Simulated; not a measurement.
# Bilayer H-MoWS4: surface electronic structure, part 3 of 3

Wanted: the bands by layer, the work function or ionisation potential, and valence spectra of bilayer H-MoWS4. Spin–orbit coupling is left out of the bands unless a step names it.

DFT, PBEsol, plane-wave PAW, default files, scalar-relativistic.

So far, gap on the k-mesh (eV): step 3 (relaxing the atoms) 1.08; step 4 (bands by layer) 1.08.

## Step 5: A slab without images along the normal (continued)

The planar mean, electrostatic potential oscillates, so the rows of the table below give means over windows of 1.96 Å about each position, cut where the curve ends. Its maxima inside the range that stand out by 2 % of the span (Å: eV): 8.4: -7.42, 10.3: -7.40, 12.3: 3.91, 14.4: -7.17, 16.1: -7.18. Its minima: 8.0: -9.03, 9.4: -18.7, 10.7: -9.04, 13.8: -8.99, 15.2: -19.9, 16.7: -8.98.

From the valence-band maximum. Planar mean, electrostatic potential against z; means over each step:

z (Å), planar mean, electrostatic potential (eV) and a bar from the least value:
```
     0.98        5.2 ##############################
     2.94        5.2 ##############################
     4.90        5.2 ##############################
     6.86        0.0 #####################
     8.82      -12.6 
    10.78       -7.6 #########
    12.74       -0.6 ####################
    14.70      -12.8 
    16.66       -7.3 #########
    18.62        4.6 #############################
    20.58        5.3 ##############################
    22.54        5.3 ##############################
    24.50        5.3 ##############################
    26.46        5.3 ##############################
    28.42        5.3 ##############################
    30.38        5.3 ##############################
    32.34        5.3 ##############################
    34.30        5.2 ##############################
    36.26        5.2 ##############################
    38.22        5.2 ##############################
    40.18        5.2 ##############################
```

Spectra as before, but with a recipe of its own (widths, and in some runs the light), which changes peak heights and what is resolved: Gaussian 0.1 eV, Lorentzian 0.2 eV plus 0.08 times the binding energy, linear light, analyser at 10°, emission 30° from the normal, Fermi edge at 77 K; some photon energies differ too.

The two runs compared:

| quantity | this run | base run | difference |
| --- | --- | --- | --- |
| ionisation potential, upper face (eV) | 5.2614 | 5.261 | 4.0e-4 |
| upper vacuum level less the lowest empty level (Kohn–Sham affinity) (eV) | 4.1851 | 4.1846 | 5.0e-4 |
| gap on the k-mesh (eV) | 1.0764 | 1.0764 | 8.7e-6 |

The ionisation potential, upper vacuum level less the lowest empty level (Kohn–Sham affinity) and gap on the k-mesh move by 0.00 eV at most against the base run, and the converged energy is the same to the last digits.

## Step 6: Maps in the surface zone

Analysers record intensity over the zone at fixed energy, so the same weights are taken on a square grid of wave vectors.

input.yaml reads:

```yaml
crystal:
  lattice:
    - [3.1159313288, 3.0e-10, 0.0]
    - [-1.5579656647, 2.6984756871, 0.0]
    - [0.0, 0.0, 24.6307773745]
  atoms:
    - { symbol: S, position: [0.3333333333, 0.6666666667, 0.6828535959] }
    - { symbol: Mo, position: [0.6666666667, 0.3333333333, 0.6194463207] }
    - { symbol: S, position: [0.3333333333, 0.6666666667, 0.556064295] }
    - { symbol: S, position: [0.6666666667, 0.3333333333, 0.4446783409] }
    - { symbol: W, position: [0.3333333333, 0.6666666667, 0.3808305893] }
    - { symbol: S, position: [0.6666666667, 0.3333333333, 0.3169629023] }
kpoints:
  mp_grid: { grid: [12, 12, 1] }
scf:
  occupations: { method: fermi_dirac, width: 0.02 }
  n_extra_bands: 8
hamiltonian:
  xc: pbesol
  pseudopotentials: { kind: paw }
output:
  forces: true
  write_potential: true
  volumetric_format: []
  eigenstates:
    kpoints:
      - [0.2992709, -0.2564847, 0.0]
      - [0.3693438, -0.2915211, 0.0]
      - [0.4394167, -0.3265576, 0.0]
      - [-0.4905104, -0.361594, 0.0]
      - [-0.4204375, -0.3966305, 0.0]
      - [-0.3503646, -0.4316669, 0.0]
      # [... 114 more points ...]
      - [-0.0700729, 0.0350365, 0.0]
      - [0.0, 0.0, 0.0]
    e_range: [-3.0, 1.5]
    unfold:
      supercell_matrix: [[1, 0, 0], [0, 1, 0], [0, 0, 1]]
      layers:
        axis: 3
        edges: [0.142099, 0.39902, 0.452738, 0.547262, 0.60098, 0.857901]
efield:
  axis: 3
  dipole_correction: true
```

Run with:

```console
> dft run input.yaml --threads 2 --pin off --max-ram 4096MiB --backend cpu --events-out ev --progress --plain --runs-dir out
```

The job ended after 5.5 min (2 threads of Arm Neoverse N1, shared host; peak memory 0.71 GiB).

This step gave:

* Fermi energy: 3.730 eV

A(k, E = -0.30 eV), top over kx and ky. Zero: valence-band maximum; centre [0, 0, 0]; axes [1, 0, 0], [0, 1, 0].

Values in eV⁻¹, 12 rows by 16 columns, each cell a mean:
```
0.029 0.027 0.031 0.058 0.069 0.044 0.030 0.027 0.027 0.030 0.044 0.069 0.058 0.031 0.027 0.029
0.030 0.027 0.031 0.073 0.109 0.064 0.037 0.030 0.030 0.037 0.064 0.109 0.073 0.031 0.027 0.030
0.027 0.026 0.031 0.045 0.044 0.033 0.027 0.027 0.027 0.027 0.033 0.044 0.045 0.031 0.026 0.027
0.026 0.027 0.029 0.030 0.027 0.027 0.029 0.030 0.030 0.029 0.027 0.027 0.030 0.029 0.027 0.026
0.033 0.038 0.032 0.026 0.027 0.031 0.044 0.091 0.091 0.044 0.031 0.027 0.026 0.032 0.038 0.033
0.089 0.073 0.035 0.027 0.029 0.037 0.143 0.196 0.196 0.143 0.037 0.029 0.027 0.035 0.073 0.089
0.089 0.073 0.035 0.027 0.029 0.037 0.143 0.196 0.196 0.143 0.037 0.029 0.027 0.035 0.073 0.089
0.033 0.038 0.032 0.026 0.027 0.031 0.044 0.091 0.091 0.044 0.031 0.027 0.026 0.032 0.038 0.033
0.026 0.027 0.029 0.030 0.027 0.027 0.029 0.030 0.030 0.029 0.027 0.027 0.030 0.029 0.027 0.026
0.027 0.026 0.031 0.045 0.044 0.033 0.027 0.027 0.027 0.027 0.033 0.044 0.045 0.031 0.026 0.027
0.030 0.027 0.031 0.073 0.109 0.064 0.037 0.030 0.030 0.037 0.064 0.109 0.073 0.031 0.027 0.030
0.029 0.027 0.031 0.058 0.069 0.044 0.030 0.027 0.027 0.030 0.044 0.069 0.058 0.031 0.027 0.029
```
Columns: kx (Å⁻¹) from -1.41 to 1.41; rows upwards: ky (Å⁻¹) from -1.41 to 1.41.

A(k, E = -0.80 eV), top over kx and ky. Zero: valence-band maximum; centre [0, 0, 0]; axes [1, 0, 0], [0, 1, 0].

Ten even steps from '0' (0.04 eV⁻¹) to '9' (2.66 eV⁻¹):
```
000033000000000330000
000039520000025930000
000037941000149730000
000044300000003440000
000011000000000110000
000000000000000000000
000000000000000000000
000000000000000000000
021000002000200000120
463000000000000000364
893000010000010000398
463000000000000000364
021000002000200000120
000000000000000000000
000000000000000000000
000000000000000000000
000011000000000110000
000044300000003440000
000037941000149730000
000039520000025930000
000033000000000330000
```
Columns: kx (Å⁻¹) from -1.41 to 1.41; rows upwards: ky (Å⁻¹) from -1.41 to 1.41.

Levels are drawn here with a half width of 0.08 eV, so heights of A(k,E) don't compare between steps with other widths.

In the map at -0.30 eV the intensity peaks 0.20 Å⁻¹ from the map's centre (the map runs past the first zone), and 8 % of the points pass 30 % of that peak; the grid step of 0.14 Å⁻¹ is coarse against sharp contours.

## Step 7: Outcome

```
ionisation potential          : 5.26 eV (upper face; lower face 5.21 eV)
electron affinity (Kohn–Sham) : 4.18 eV (slab's lowest empty level against the upper vacuum)
```

The valence top of bilayer H-MoWS4 lies 5.26 eV (upper face; lower face 5.21 eV) below the vacuum and the lowest empty level 4.18 eV below the vacuum of the upper face. The gap on the path is indirect, from Γ to a point between K and Γ. At 21.2 eV the valence spectrum has its highest listed peaks within 10.8 eV at 1.4 eV (Mo 4d), 2.6 eV (mixed, Mo 4d leading), 3.9 eV (mixed, Mo 4d leading) and 6.1 eV (mixed, Mo 4d leading). At 1486.7 eV the valence spectrum has its highest listed peaks within 13 eV at 1.4 eV (mixed, W 5d leading), 2.6 eV (mixed, W 5d leading), 3.9 eV (mixed, W 5d leading) and 6.1 eV (mixed, Mo 4d leading), and the deeper S 3s line at 13.0 eV is higher still. The shell named is the one with most of the intensity, cross sections included, not always the one with most states there. In the main run, from 1486.7 eV towards hard X-rays the S 3s share grows by 15 points, as its cross section falls more slowly with photon energy than those of the shells it gains on. With Coulomb interaction cut along the normal, the ionisation potential stays within 0.02 eV. The structure comes from a computed Materials Project entry, not from a measurement. Spin–orbit coupling is left out, which matters for the heavy atoms here. The affinity uses the Kohn–Sham gap, which is too small, so the true affinity is lower and the true ionisation potential usually higher.

[Logs are printed without paths, hosts, clocks, repeated set-up lines and the standing remarks that a program may print on its own settings, such as how far it seeks lower states.]

[Hosts, paths, dates, database ids (printed as entryN), source tags and the programs' standing remarks are cut or masked in the printed files.]

[Maps of the electrostatic potential energy from the program leave out the sawtooth potential of an applied field or a dipole correction, so their vacuum need not be flat; work functions include it.]
